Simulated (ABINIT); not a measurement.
Two runs on CO2 (P4_2/mnm).

```xyz
6
Lattice="4.2272 0.0000 0.0000 0.0000 4.2272 0.0000 0.0000 0.0000 4.6878" Properties=species:S:1:pos:R:3 pbc="T T T"
C     2.1136    2.1136    2.3439
C     0.0000    0.0000    0.0000
O     1.2886    2.9386    2.3439
O     2.9386    1.2886    2.3439
O     0.8250    0.8250    0.0000
O     3.4022    3.4022    0.0000
```

The cell and positions are those that the Materials Project relaxed with its own functionals (PBE, PBE+U or r2SCAN), kept fixed.

The first (ABINIT, G0W0 on LDA, norm-conserving files, 2×2×2 mesh, 71 bands, screening to 106.1 eV, Godby-Needs plasmon pole) moved the gap on the mesh from 6.32 eV to 10.14 eV.

Question: What gap does the second give (ABINIT, evGW on LDA, norm-conserving files, 2×2×2 mesh, 71 bands, screening to 106.1 eV, Godby-Needs plasmon pole, carried to self-consistency)?

11.34 eV, that is +1.20 eV from the first. Updating W too weakens the screening and widens the gap further.

The 2×2×2 mesh is coarse for this cell, which bears on the long-range parts of exchange and screening.

In the updated screening the q = 0 part is built from Kohn-Sham bands under a rigid shift, the other q from the quasiparticle levels.

Measured cost of this study's runs, whether or not they are used above (ABINIT, LDA, CO2, 6 atoms, cutoff 37 Ha), all on 8 MPI ranks of Arm Neoverse V2, shared host:

| run | k-mesh | bands | screening cutoff | frequencies | runs | wall time |
| --- | --- | --- | --- | --- | --- | --- |
| SCF | 6×6×4 | – | – | – | 1 | 20 s |
| states at fixed density | 2×2×2 | 77 | – | – | 1 | 12 s |
| screening | 2×2×2 | 71 | 3.9 Ha | plasmon pole | 1 | 6.1 s |
| G0W0 self-energy | 2×2×2 | 71 | 3.9 Ha | plasmon pole | 1 | 2.8 s |
| screening, one cycle | 2×2×2 | 71 | 3.9 Ha | plasmon pole | 6 | 3.4 to 4.7 s each |
| evGW self-energy, one cycle | 2×2×2 | 71 | 3.9 Ha | plasmon pole | 3 | 19 to 20 s each |

Each time is that of one step. Some steps read the files of earlier runs, which need not all be listed here.

[Paths, hosts, dates, memory and timing lines, banners, echoed tables and standing remarks are left out of the program output.]

[Logs are printed without paths, hosts, clocks, repeated set-up lines and the standing remarks that a program may print on its own settings, such as how far it seeks lower states.]

[Runs of the session that timed out or met a known fault of the program may be left out.]

[Hosts, paths, dates, database ids (printed as entryN), source tags and the programs' standing remarks are cut or masked in the printed files.]

[G0W0 gaps are taken among the corrected bands and points alone; a level outside them can change the order at an edge.]

[Where the unnamed code stands beside ABINIT at settings called matched, ABINIT's density can come from a denser mesh and the files from another edition; pairs whose starting gaps differed by over 0.03 eV were left out, so agreement reads better than it is.]
